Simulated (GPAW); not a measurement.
# LiCl: what the settings do to the optical spectrum

Aim: to see which settings the spectrum of LiCl depends on, and what each costs. The cell comes from an older database entry, whose edges can differ from later determinations, mostly by under a per cent.

Program: GPAW 26.7.0. Level of theory: DFT, PBE, plane-wave PAW (GPAW data sets), scalar-relativistic, RPA, optical limit. Results are calculated unless marked as measured.

Report form: the programs' logs are mostly left out.

The database entry behind the starting cell differs from later determinations by our own check (0.1 to 0.3 % short, probably kX units), so it need not match the best structure at ambient conditions.

## Step 1: Set-up

The structure is cubic, space group Fm-3m (No. 225). Conventional cell: a = 5.130 Å, b = 5.130 Å, c = 5.130 Å, α = 90.00°, β = 90.00°, γ = 90.00°. Nearest to Cl lie 6 Li at 2.56 Å. Nearest to Li lie 6 Cl at 2.56 Å. Farther neighbours and most contacts between anions are not listed.

Coordinates:

```cif
data_structure
_symmetry_space_group_name_H-M 'P 1'
_symmetry_Int_Tables_number 1
_cell_length_a 3.6271
_cell_length_b 3.6271
_cell_length_c 3.6271
_cell_angle_alpha 60.000
_cell_angle_beta 60.000
_cell_angle_gamma 60.000
_cell_volume 33.74
loop_
_atom_site_label
_atom_site_type_symbol
_atom_site_fract_x
_atom_site_fract_y
_atom_site_fract_z
_atom_site_occupancy
Cl1 Cl 0.50000 0.50000 0.50000 1
Li2 Li 0.00000 0.00000 0.00000 1
```

## Step 2: Ground state

The self-consistent density comes first; it also tells whether there is a gap, which decides the occupations and the need for a Drude term.

This step: DFT, PBE, plane-wave PAW (GPAW data sets), scalar-relativistic, ground state (GPAW 26.7.0).

Contents of gs.py:

```python
from ase import Atoms
from ase.dft.bandgap import bandgap
from gpaw import GPAW, PW, FermiDirac

atoms = Atoms(['Cl', 'Li'],
              cell=[[0.000000000000, 2.564770000000, 2.564770000000],
                    [2.564770000000, 0.000000000000, 2.564770000000],
                    [2.564770000000, 2.564770000000, 0.000000000000]],
              scaled_positions=[[0.500000000000, 0.500000000000, 0.500000000000],
                                [0.000000000000, 0.000000000000, 0.000000000000]],
              pbc=[True, True, True])
atoms.calc = GPAW(mode=PW(500), xc='PBE', kpts={'size': (8, 8, 8), 'gamma': True},
                  occupations=FermiDirac(0.05), maxiter=150, txt='gs.txt')
print('energy (eV)', atoms.get_potential_energy())
print('Fermi level (eV)', atoms.calc.get_fermi_level())
print('valence electrons', atoms.calc.get_number_of_electrons())
print('gap (eV)', bandgap(atoms.calc, output=None)[0])
print('direct gap (eV)', bandgap(atoms.calc, direct=True, output=None)[0])
atoms.calc.write('gs.gpw')
```

The run is started by

```console
OMP_NUM_THREADS=1 python gs.py
```

Run time: 3.4 s. Hardware: 1 thread of Arm Neoverse V2, shared host; peak memory 0.13 GiB.

This step gave:

* energy: -7.339 eV
* Fermi energy: 3.610 eV
* gap on the k-mesh: 6.324 eV
* direct gap on the mesh: 6.324 eV
* electrons: 8

There is a gap, 6.32 eV on this mesh (points off the mesh can give less), so no carriers' term is needed.

## Step 3: Bands for the response

The response needs many more empty bands than the density does.

This step: DFT, PBE, plane-wave PAW (GPAW data sets), scalar-relativistic, bands at fixed density (GPAW 26.7.0).

Contents of nscf.py:

```python
from ase.dft.bandgap import bandgap
from gpaw import GPAW, FermiDirac

calc = GPAW('gs.gpw').fixed_density(kpts={'size': (12, 12, 12), 'gamma': True}, nbands=29, convergence={'bands': 23},
                                    occupations=FermiDirac(0.001), txt='nscf.txt')
print('gap (eV)', bandgap(calc, output=None)[0])
print('direct gap (eV)', bandgap(calc, direct=True, output=None)[0])
print('top band over the Fermi level (eV)', min(calc.get_eigenvalues(kpt=k)[22] for k in range(len(calc.get_ibz_k_points()))) - calc.get_fermi_level())
calc.write('full.gpw', mode='all')
```

The run is started by

```console
OMP_NUM_THREADS=1 python nscf.py
```

Run time: 20 s. Hardware: 1 thread; peak memory 0.17 GiB.

Numbers from this step:

| Item | Value |
| --- | --- |
| gap on the k-mesh | 6.319 eV |

## Step 4: Dielectric function, RPA

Local fields let the induced charge screen the field inside the cell, which as a rule lowers ε, most along directions where the density is uneven.

This step: DFT, PBE, plane-wave PAW (GPAW data sets), scalar-relativistic, RPA, optical limit (GPAW 26.7.0).

Contents of df.py:

```python
from gpaw.response.df import DielectricFunction

df = DielectricFunction('full.gpw', frequencies={'type': 'nonlinear', 'domega0': 0.03, 'omega2': 8},
                        ecut=60,
                        eta=0.15,
                        nbands=23,
                        txt='df.txt')
for direction in ['x']:
    df.get_dielectric_function(xc='RPA', direction=direction, filename=f'df_{direction}.csv')
```

The run is started by

```console
OMP_NUM_THREADS=1 python df.py
```

It took 3.9 s on 1 thread; peak memory 0.18 GiB.

Read-outs, printed or worked out from the files:

| Item | Value |
| --- | --- |
| electronic dielectric constant ε∞, mean over x, y and z (by symmetry where fewer were run) | 2.731 |
| main peak of Im epsilon, first axis | 8.692 eV |

The Im ε, E ∥ x has structure finer than the step of the table below, so its rows give means over 1 eV, whole bins alone (the curve runs from 0 to 21.9 eV). Peaks (eV: height): 8.0: 3.80, 8.7: 4.19, 11.0: 3.32, 11.9: 3.24.

Values under the direct gap are tails of Lorentzian lines. The Im ε, E ∥ x by photon energy; means over each step:

```csv
photon energy (eV),"Im ε, E ∥ x"
1,0.00544
2,0.0118
3,0.0205
4,0.0348
5,0.0650
6,0.210
7,1.73
8,3.33
9,3.73
10,3.01
11,2.92
12,2.99
13,2.78
14,1.63
15,0.874
16,0.710
17,0.669
18,0.612
19,0.516
20,0.608
21,0.880
```

## Step 5: ALDA kernel

The adiabatic LDA kernel adds short-range exchange and correlation to the response; in crystals it binds no excitons.

This step: DFT, PBE, plane-wave PAW (GPAW data sets), scalar-relativistic, linear-response TDDFT with the ALDA kernel, optical limit (GPAW 26.7.0).

Edit df.py of step 4 so:

```diff
@@ -8,2 +8,2 @@
 for direction in ['x']:
-    df.get_dielectric_function(xc='RPA', direction=direction, filename=f'df_{direction}.csv')
+    df.get_dielectric_function(xc='ALDA', direction=direction, filename=f'df_{direction}.csv')
```

The run is started by

```console
OMP_NUM_THREADS=1 python df.py
```

It took 4.4 s on 1 thread; peak memory 0.33 GiB.

Read-outs, printed or worked out from the files:

* electronic dielectric constant ε∞, mean over x, y and z (by symmetry where fewer were run): 2.865
* main peak of Im epsilon, first axis: 8.661 eV

The Im ε has structure finer than the step of the table below, so its rows give means over 1 eV, whole bins alone (the curve runs from 0 to 21.9 eV). Peaks (eV: height): base run 8.0: 3.80, 8.7: 4.19, 11.0: 3.32, 11.9: 3.24; ALDA kernel 8.0: 4.16, 8.6: 4.44, 11.0: 3.88, 11.9: 3.89.

The runs together. The Im ε by photon energy; means over each step:

```
photon energy (eV)  base run  ALDA kernel
                 1   0.00544      0.00605
                 2    0.0118       0.0132
                 3    0.0205       0.0230
                 4    0.0348       0.0392
                 5    0.0650       0.0740
                 6     0.210        0.247
                 7      1.73         2.13
                 8      3.33         3.73
                 9      3.73         3.88
                10      3.01         3.25
                11      2.92         3.38
                12      2.99         3.52
                13      2.78         2.68
                14      1.63         1.41
                15     0.874        0.856
                16     0.710        0.737
                17     0.669        0.713
                18     0.612        0.649
                19     0.516        0.575
                20     0.608        0.717
                21     0.880        0.848
```

ε∞ goes from 2.73 to 2.87 and the main peak goes from 8.69 to 8.66 eV, at about the same cost with the bands' step included (this step alone took 4.4 s, against 3.9 s).

## Step 6: What came out

```json
{
  "electronic dielectric constant ε∞, mean over x, y and z (by symmetry where fewer were run) (RPA)": "2.73",
  "main peak of Im epsilon, first axis": "8.69 eV"
}
```

ε∞ moves in “ALDA kernel” (+5 %). On the mesh the gap is 6.32 eV and the least direct gap 6.32 eV. In the base spectrum excitons and phonon-assisted transitions are missing; PBE gaps are as a rule too small, which pulls the onset down and ε∞ up. The sum runs over mesh points, so small or evenly spaced maxima can still be ripples of the mesh.

[Machine, clock and banner lines and Python warnings are left out of the logs.]

[Logs are printed without paths, hosts, clocks, repeated set-up lines and the standing remarks that a program may print on its own settings, such as how far it seeks lower states.]

[Hosts, paths, dates, database ids (printed as entryN), source tags and the programs' standing remarks are cut or masked in the printed files.]
